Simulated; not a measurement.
# CoSi (P2_13): phonon-mediated transition temperature, part 2 of 2

Aim: the phonon-mediated transition temperature of CoSi (P2_13) at ambient pressure, over a range of μ*. The cell shown first is a relaxed one, from steps not shown here.

DFT PBE, scalar-relativistic, plane waves, PAW; PAW set soft_1.

So far, log mean phonon energy ħω_log (meV): step 2 (resistivity: q 2×2×2, k 6×6×6, scattering 8×8×8) 28.4; step 3 (scattering mesh 12×12×12) 27.3.

## (4) Electron–phonon run: q 3×3×3, k 9×9×9, scattering 12×12×12

The next rung changes the q mesh, which sets the reach of the force constants and couplings; the k mesh of the density and its response.

Input file input.yaml:

```yaml
crystal:
  lattice:
    - [4.4307009609, 0.0, 0.0]
    - [0.0, 4.4307009609, 0.0]
    - [0.0, 0.0, 4.4307009609]
  atoms:
    - { symbol: Co, position: [0.1450346412, 0.1450346412, 0.1450346412] }
    - { symbol: Co, position: [0.3549653588, 0.8549653588, 0.6450346412] }
    - { symbol: Co, position: [0.6450346412, 0.3549653588, 0.8549653588] }
    - { symbol: Co, position: [0.8549653588, 0.6450346412, 0.3549653588] }
    - { symbol: Si, position: [0.8431621294, 0.8431621294, 0.8431621294] }
    - { symbol: Si, position: [0.6568378706, 0.1568378706, 0.3431621294] }
    - { symbol: Si, position: [0.3431621294, 0.6568378706, 0.1568378706] }
    - { symbol: Si, position: [0.1568378706, 0.3431621294, 0.6568378706] }
kpoints:
  mp_grid: { grid: [9, 9, 9] }
hamiltonian:
  xc: pbe
  pseudopotentials: { kind: paw, paw: { folder: soft_1 } }
scf:
  occupations: { method: methfessel_paxton, width: 0.2 }
output:
  eigenvalues: true
phonons:
  method: dfpt
  qmesh: [3, 3, 3]
  temperatures: { t_max: 1000, t_step: 50 }
  qpath:
    path:
      - [[0.0, 0.0, 0.0], [0.0, 0.5, 0.0], [0.5, 0.5, 0.0], [0.0, 0.0, 0.0], [0.5, 0.5, 0.5], [0.0, 0.5, 0.0]]
      - [[0.5, 0.5, 0.5], [0.5, 0.5, 0.0], [0.5, 0.0, 0.0]]
    npoints: 6
  electrical_resistivity:
    mesh: [12, 12, 12]
    temperatures: [20.0, 50.0, 80.0, 100.0, 150.0, 200.0, 273.0, 300.0, 400.0, 500.0, 600.0, 800.0]
  superconductivity: { mesh: [12, 12, 12] }
```

Launch:

```console
$ dft run input.yaml --threads 16 --pin off --max-ram 92160MiB --backend cuda --events-out ev --progress --plain --runs-dir out --max-vram 78GiB
```

Numbers of over 12 decimals in the logs are rounded to 6 here.

The log of the run:

```text
[...]
Crystal: 8 atoms, lattice volume = 86.980 Å³
Basis set: ecut = 420 eV, 1743 PW (Γ), exchange–correlation on 60×60×60 points (8 copies of the dense FFT grid, shifted against one another)
Bands: 51, of which v1, the nominal top of the filled ones, is band 42 counted from 1 (41 counted from 0)
Symmetry: 12 space group operations
k-points: 45 of 729 (time reversal used)
[...]
SCF iter   1: F=—  HF=-23054.346821 eV  |F-HF|=—  |Δ(HF+E_count)|=         —  Δρ=1.14e-1  dr2=1.11e1  ethr=3.10e-3  ⟨swp⟩=7.4  Hψ=9148  notcnv=0
[...]
SCF iter   2: F=—  HF=-23053.454156 eV  |F-HF|=—  |Δ(HF+E_count)|=   8.93e-1  S|Δr|=    0.00e0  Δρ=5.32e-2  dr2=3.21e0  ethr=3.10e-3  ⟨swp⟩=3.0  Hψ=4087  notcnv=0  defer=91
[...]
SCF iter  11: F=-23052.699895 eV  HF=-23052.699895 eV  |F-HF|=1.09e-11  |Δ(HF+E_count)|=  6.91e-11  S|Δr|=    0.00e0  Δρ=7.19e-8  dr2=3.06e-12  ethr=1.00e-12  ⟨swp⟩=12.3  Hψ=13109  notcnv=0
SCF 1 converged in 11 iterations: F = -23052.699895 eV  dr2 = 3.06e-12
[...]
SCF iter   2: F=—  HF=-23052.699895 eV  |F-HF|=—  |Δ(HF+E_count)|=   5.37e-4  S|Δr|=    0.00e0  Δρ=5.45e-7  dr2=2.49e-10  ethr=2.00e-12  ⟨swp⟩=4.1  Hψ=7577  notcnv=0
[...]
SCF iter   8: F=-23052.699895 eV  HF=-23052.699895 eV  |F-HF|=0.00e0  |Δ(HF+E_count)|=  3.64e-12  S|Δr|=    0.00e0  Δρ=6.78e-8  dr2=4.55e-12  ethr=1.00e-12  ⟨swp⟩=2.1  Hψ=3422  notcnv=0
SCF 2 converged in 8 iterations: F = -23052.699895 eV  dr2 = 4.55e-12
[...]
SCF 3 converged in 11 iterations: F = -23052.699895 eV  dr2 = 3.06e-12
[...]
SCF converged after 11 iterations
[...]
vibrations of 27 cells: unjudged by the run; compare a larger repeat
[...]
--- Superconductivity: potentials and phonons of a 3×3×3 supercell ---
           mesh         λ    ħω_log (meV)  μ* declared at (meV)
       12×12×12    0.0761          27.563               31.642
          6×6×6    0.0801          28.763               32.490
          3×3×3    0.0796          28.705               31.945
  λ by the species' shares of the modes' patterns: Co 0.0481, Si 0.0280
[...]
0.08          -             -    none_found    none_found    none_found    none_found     none_found
      0.10          -             -    none_found    none_found    none_found    none_found     none_found
      0.12          -             -    none_found    none_found    none_found    none_found     none_found
      0.13          -             -    none_found    none_found    none_found    none_found     none_found
      0.14          -             -    none_found    none_found    none_found    none_found     none_found
      0.16          -             -    none_found    none_found    none_found    none_found     none_found
      0.20          -             -    none_found    none_found    none_found    none_found     none_found
  none_found: no transition down to 0.1 K
[...]
vibrations of 27 cells: unjudged by the run; compare a larger repeat
[...]
```

It took 2.4 min on 1 × NVIDIA GB200 with 16 threads of Arm Neoverse V2, shared host; peak memory 9.1 GiB; 12 min of CPU time.

This step gave:

```yaml
zero_point_energy: 0.4105 eV/cell
highest_frequency_solved_or_plainly_interpolated: 441.9 cm⁻¹
debye_temperature_second_moment: 540 K
resistivity_at_300_k: 60.26 μΩ cm
coupling_constant_lambda: 0.0761
density_of_states_at_the_fermi_level: 0.8188 states/eV a spin and cell
log_mean_phonon_energy_omega_log: 27.56 meV
transport_coupling_constant_lambda_tr: 0.07681, 0.07681, 0.07681 (xx, yy, zz)
drude_plasma_energy: 0.9111, 0.9111, 0.9111 eV (xx, yy, zz)
second_moment_phonon_energy_omega: 31.64 meV
```

Transition temperatures:

```
  μ*
0.08
 0.1
0.12
0.13
0.14
0.16
 0.2
```

The Eliashberg function α²F has structure finer than the step of the table below, so its rows give means over 2 meV, whole bins alone (the curve runs from 0.212 to 54.1 meV). Peaks (meV: height): α²F 21.4: 0.0394, 23.1: 0.067, 25.7: 0.105, 28.2: 0.136, 30.4: 0.150, 41.0: 0.139, 44.4: 0.038; α²F tr 21.4: 0.0638, 23.1: 0.114, 24.4: 0.0957, 28.2: 0.0776, 30.4: 0.117, 41.0: 0.103, 44.4: 0.05.

Eliashberg function α²F against phonon energy; means over each step:

```
phonon energy (meV)      α²F   α²F tr
                  2   5.0e-5   2.3e-5
                  4   6.5e-4   3.8e-4
                  6  0.00146  0.00122
                  8  0.00244  0.00238
                 10  0.00250  0.00207
                 12  0.00219  0.00154
                 14  0.00159  0.00157
                 16  0.00151  0.00175
                 18  0.00201  0.00231
                 20   0.0105   0.0165
                 22   0.0337   0.0554
                 24   0.0530   0.0812
                 26   0.0684   0.0461
                 28   0.0630   0.0394
                 30   0.0658   0.0506
                 32   0.0247   0.0357
                 34   0.0156   0.0251
                 36   0.0129   0.0100
                 38   0.0210   0.0112
                 40   0.0465   0.0292
                 42   0.0330   0.0383
                 44   0.0238   0.0293
                 46   0.0147   0.0125
                 48  0.00219  0.00142
                 50  0.00274  0.00403
                 52   0.0112   0.0140
```

The Eliashberg function α²F has structure finer than the step of the table below, so its rows give means over 1 meV, whole bins alone (the curve runs from 0.212 to 54.1 meV). Peaks (meV: height): α²F 21.4: 0.0394, 23.1: 0.067, 25.7: 0.105, 28.2: 0.136, 30.4: 0.150, 41.0: 0.139, 44.4: 0.038; Co 21.4: 0.0348, 23.1: 0.0604, 25.7: 0.0803, 28.2: 0.0951, 30.4: 0.126, 32.0: 0.0274, 41.0: 0.0319; Si 25.7: 0.0247, 28.2: 0.0406, 30.4: 0.0241, 41.0: 0.107, 44.4: 0.0315.

Table of Eliashberg function α²F by phonon energy; means over each step:

```
phonon energy (meV)      α²F       Co       Si
                  1        0        0        0
                  2   3.8e-5   8.3e-6        0
                  3   2.0e-4   1.2e-4   6.9e-5
                  4   6.7e-4   4.5e-4   2.2e-4
                  5  0.00104   7.0e-4   3.1e-4
                  6  0.00144   9.7e-4   4.6e-4
                  7  0.00202  0.00139   6.3e-4
                  8  0.00251  0.00173   7.8e-4
                  9  0.00254  0.00178   8.0e-4
                 10  0.00250  0.00173   8.0e-4
                 11  0.00247  0.00174   7.5e-4
                 12  0.00222  0.00153   6.4e-4
                 13  0.00178  0.00128   5.2e-4
                 14  0.00159  0.00111   4.1e-4
                 15  0.00151  0.00110   4.0e-4
                 16  0.00147  0.00110   4.0e-4
                 17  0.00165  0.00118   4.0e-4
                 18  0.00190  0.00149   4.4e-4
                 19  0.00320  0.00258   5.8e-4
                 20  0.00829  0.00710  0.00118
                 21   0.0290   0.0256  0.00340
                 22   0.0300   0.0264  0.00351
                 23   0.0454   0.0409  0.00449
                 24   0.0474   0.0413  0.00610
                 25   0.0714   0.0581   0.0133
                 26   0.0811   0.0620   0.0191
                 27   0.0379   0.0285  0.00948
                 28   0.0759   0.0537   0.0223
                 29   0.0522   0.0405   0.0117
                 30   0.0803   0.0666   0.0137
                 31   0.0366   0.0297  0.00689
                 32   0.0273   0.0213  0.00600
                 33   0.0243   0.0132   0.0111
                 34   0.0150  0.00554  0.00951
                 35   0.0112  0.00360  0.00755
                 36   0.0129  0.00408  0.00882
                 37   0.0150  0.00487   0.0101
                 38   0.0243  0.00797   0.0163
                 39   0.0194  0.00690   0.0125
                 40   0.0338   0.0106   0.0231
                 41   0.0871   0.0198   0.0673
                 42   0.0260  0.00436   0.0216
                 43  0.00522   8.3e-4  0.00437
                 44   0.0275  0.00446   0.0230
                 45   0.0310  0.00461   0.0263
                 46   0.0131  0.00144   0.0116
                 47  0.00476   5.7e-4  0.00419
                 48  0.00195   2.6e-4  0.00168
                 49   8.6e-4   1.1e-4   7.3e-4
                 50  0.00237   3.4e-4  0.00200
                 51  0.00640   8.7e-4  0.00552
                 52  0.00886  0.00105  0.00781
                 53   0.0308  0.00447   0.0263
```

## (5) What came out

| Quantity | Value |
| --- | --- |
| meshes | q 3×3×3, k 9×9×9, scattering 12×12×12 |
| coupling constant λ | 0.0761 |
| log mean phonon energy ħω_log | 27.6 meV |

In words: In the last run (PBE, q 3×3×3, k 9×9×9, scattering 12×12×12), with λ = 0.076 and ħω_log = 27.6 meV, Tc at μ* = 0.13 is under 1 mK by the formulas. In that run Allen and Dynes's formula gives no transition above 0.05 K at μ* = 0.10 or more. By the run's own test λ is not converged in the fine mesh: it moves by 5 % between the two finest, and by up to 2883 % in the other runs. The run's transport test calls it not converged in the mesh; ρ(300 K) moves by 12 % in the component that moves most. The runs are not spin-polarised; where the real material orders magnetically, these values do not describe it. Over the runs, λ takes the values 0.0937, 0.0726 and 0.0761, in the order shown. μ* is a typed number, phonons are harmonic, and spin fluctuations are left out; with λ this near or under μ*(1 + 0.62 λ), the formulas give Tc only to its order of magnitude, or none.

[Logs are printed without paths, hosts, clocks, repeated set-up lines and the standing remarks that a program may print on its own settings, such as how far it seeks lower states.]

[Hosts, paths, dates, database ids (printed as entryN), source tags and the programs' standing remarks are cut or masked in the printed files.]
